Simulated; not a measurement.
## Debugging a many-body input for AgSbO3 (Fd-3m)

What is wrong with this input for AgSbO3 (Fd-3m)?

Calculated with an electronic-structure code; G0W0 on LDA, plane waves, PAW.

In doubt: one-shot GW on d or f shells is unsure, so the values of those runs are not to be relied on.

## 1. The starting structure

Symmetry: Fd-3m, No. 227, cubic system. Conventional cell: a = 10.244 Å, b = 10.244 Å, c = 10.244 Å, α = 90.00°, β = 90.00°, γ = 90.00°. Ag has 6 O at 2.56 Å nearest. Nearest to Sb lie 6 O at 1.96 Å. O has 2 Sb at 1.96 Å and 2 Ag at 2.56 Å nearest. Farther neighbours and most contacts between anions are not listed.

The cell and positions come from the Crystallography Open Database and are kept as given unless a step says otherwise. Spin-orbit coupling is left out unless a step names it. The default PAW set here is soft_2. Its files were made with PBE.

## 2. First try

The input, input.yaml:

```yaml
crystal:
  lattice:
    - [0.0, 5.12212, 5.12212]
    - [5.12212, 0.0, 5.12212]
    - [5.12212, 5.12212, 0.0]
  atoms:
    - { symbol: Ag, position: [0.125, 0.125, 0.125] }
    - { symbol: Ag, position: [0.625, 0.125, 0.125] }
    - { symbol: Ag, position: [0.125, 0.125, 0.625] }
    - { symbol: Ag, position: [0.125, 0.625, 0.125] }
    - { symbol: Sb, position: [0.625, 0.625, 0.625] }
    - { symbol: Sb, position: [0.125, 0.625, 0.625] }
    - { symbol: Sb, position: [0.625, 0.625, 0.125] }
    - { symbol: Sb, position: [0.625, 0.125, 0.625] }
    - { symbol: O, position: [0.551006, 0.948994, 0.948994] }
    - { symbol: O, position: [0.698994, 0.301006, 0.698994] }
    - { symbol: O, position: [0.948994, 0.551006, 0.551006] }
    - { symbol: O, position: [0.301006, 0.698994, 0.301006] }
    - { symbol: O, position: [0.948994, 0.551006, 0.948994] }
    - { symbol: O, position: [0.698994, 0.698994, 0.301006] }
    - { symbol: O, position: [0.551006, 0.948994, 0.551006] }
    - { symbol: O, position: [0.301006, 0.301006, 0.698994] }
    - { symbol: O, position: [0.698994, 0.301006, 0.301006] }
    - { symbol: O, position: [0.948994, 0.948994, 0.551006] }
    - { symbol: O, position: [0.301006, 0.698994, 0.698994] }
    - { symbol: O, position: [0.551006, 0.551006, 0.948994] }
kpoints:
  mp_grid: { grid: [2, 2, 2] }
hamiltonian:
  xc: lda
scf:
  occupations: { method: fixed }
gw:
  n_empty_bands: 283
  ecut_chi: 60
  qp_bands: [v4, c4]
  qp_kpoints: band_edges
  screening: { model: contour_deformation }
magnetization:
  spin_polarized: true
```

Command:

```
$ dft run input.yaml --threads 24 --pin off --max-ram 82944MiB --backend cuda --events-out ev --progress --plain --runs-dir out --devices 1 --max-vram 78GiB
```

Numbers of over 12 decimals in the logs are rounded to 6 here.

The program printed:

```text
Error: gw: with magnetization.spin_polarized: true — the χ₀/Σ pipeline is wired for the unpolarised channel only — the per-channel sum is not implemented; use an unpolarised deck
```

It took 0.02 s on 24 threads of Arm Neoverse V2, shared host; peak memory 0.018 GiB.

**What went wrong?**

The input was rejected at the start.

The program's message: “Error: gw: with magnetization.spin_polarized: true — the χ₀/Σ pipeline is wired for the unpolarised channel only — the per-channel sum is not implemented; use an unpolarised deck”

The fault: spin polarisation. The physics allows it, but this program's G0W0 serves unpolarised insulators alone.

## 3. A better input

Now the one-shot GW correction: screening in the RPA, then the self-energy of the levels asked for.

input.yaml, as its differences from that of step 2:

```diff
@@ -33,4 +33,4 @@
 gw:
-  n_empty_bands: 283
-  ecut_chi: 60
+  n_empty_bands: 420
+  ecut_chi: 78
   qp_bands: [v4, c4]
@@ -38,3 +38 @@
   screening: { model: contour_deformation }
-magnetization:
-  spin_polarized: true
```

The program printed:

```text
GPUs: using 1 of 1 available (devices: 1).
[...]
Crystal: 20 atoms, lattice volume = 268.769 Å³
Basis set: ecut = 420 eV, 5209 PW (Γ)
Bands: 125, of which v1, the nominal top of the filled ones, is band 104 counted from 1 (103 counted from 0)
Symmetry: 48 space group operations
[...]
k-points: 3 of 8
[...]
SCF iter   1: F=—  HF=-61827.770398 eV  |F-HF|=—  |Δ(HF+E_count)|=         —  Δρ=1.69e-2  dr2=6.41e-1  ethr=1.77e-3  ⟨swp⟩=4.0  Hψ=1318  notcnv=0  defer=57
[...]
SCF iter   8: F=-61827.577334 eV  HF=-61827.577334 eV  |F-HF|=2.47e-10  |Δ(HF+E_count)|=   3.13e-8  Δρ=1.19e-6  dr2=3.58e-9  ethr=4.81e-11  ⟨swp⟩=11.3  Hψ=1479  notcnv=0
SCF 1 converged in 8 iterations: F = -61827.577334 eV  dr2 = 3.58e-9
[...]
NSCF: frozen V_eff on 3 k-points
[...]
SCF converged after 8 iterations
[...]
ik  band        ε_KS         Σx   Σc(E_QP)       V_xc       Z   E_QP_lin       E_QP  E_QP is
     0   101      9.2500   -32.4237     5.2353   -26.7111  0.7369     8.7659     8.7727  root
     0   102      9.3574   -32.0031     5.4521   -26.0744  0.7363     8.8747     8.8809  root
     0   103      9.3574   -32.0031     5.4521   -26.0744  0.7363     8.8747     8.8809  root
     0   104      9.3574   -32.0031     5.4521   -26.0744  0.7363     8.8747     8.8809  root
     0   105      9.7209   -14.6273    -3.2733   -18.9446  0.8011    10.7807    10.7649  root
     0   106     12.0854    -4.8603    -3.8230    -9.2958  0.8116    12.7048    12.6979  root
     0   107     12.2230   -13.3232    -3.7901   -18.4614  0.7903    13.6104    13.5710  root
     0   108     14.4469   -11.0926    -4.7116   -17.1663  0.7764    15.8685    15.8090  root
[...]
2   105     12.1894   -12.9705    -3.3979   -17.4508  0.7840    13.2955    13.2718  root
     2   106     12.1894   -12.9705    -3.3979   -17.4508  0.7840    13.2955    13.2718  root
     2   107     13.0422   -14.5674    -3.9633   -20.0717  0.7825    14.6420    14.5831  root
     2   108     13.0422   -14.5674    -3.9633   -20.0717  0.7825    14.6420    14.5831  root
```

Elapsed: 3 s, on 1 × NVIDIA GB200 (shared by 2 runs) with 24 threads; peak memory 1.6 GiB.

Reading the cycles: dr2 is the Hartree energy of the density residual (eV), the measure of convergence; HF is the Harris–Foulkes estimate of the energy, which meets the free energy F at convergence.

This step gave:

```
bands summed                                 : 524
RPA ε∞ on this mesh (eigenvalues)            : 5.200, 5.200, 5.200
plane waves in the screening matrix          : 411
q-points in the mesh                         : 8
G0W0 gap on the mesh                         : 1.861 eV
k of the valence top                         : 0, 0, -0.5
k of the conduction bottom                   : 0, 0, 0
starting gap on the mesh                     : 0.3636 eV
Z at the valence top                         : 0.7364
Z at the conduction bottom                   : 0.8011
least direct G0W0 gap on the computed points : 1.884 eV
```

The gap on the mesh goes from 0.36 eV to 1.86 eV, a correction of +1.50 eV. Between the two edge states, bare exchange in place of the xc potential would open the gap by 10.19 eV, and correlation takes back 8.69 eV.

## 4. Summary of results

- first try: refused after 0.02 s
- better run: G0W0 gap on the mesh 1.86 eV (2×2×2 mesh, 420 empty bands, screening to 78 eV)

In words: The second run differs in: empty bands, screening cutoff (eV) and spin polarised. Bands and cutoff are finite, so the gap is not at the basis limit. The miss can reach some tenths of an eV and take either sign; the mesh is an error of its own. The 2×2×2 mesh is coarse for this cell (its supercell is 14 Å along the shortest edge). The RPA ε∞ on it, from the LDA start, is 5.20; such meshes misread the long-range screening, most where the gap is narrow. A d shell, filled or nearly so, lies near the gap. One-shot GW converges very slowly in bands there, not always from below, and on a semilocal start the gap tends to come out low; starts rich in exact exchange can overshoot instead. The many-body steps are scalar-relativistic: spin-orbit coupling is not in them.

[Paths, hosts, dates, memory and timing lines, banners, echoed tables and standing remarks are left out of the program output.]

[Logs are printed without paths, hosts, clocks, repeated set-up lines and the standing remarks that a program may print on its own settings, such as how far it seeks lower states.]

[Runs of the session that timed out or met a known fault of the program may be left out.]

[Cells called generated may have been cut or substituted from an entry of the Crystallography Open Database or the Materials Project.]

[Hosts, paths, dates, database ids (printed as entryN), source tags and the programs' standing remarks are cut or masked in the printed files.]
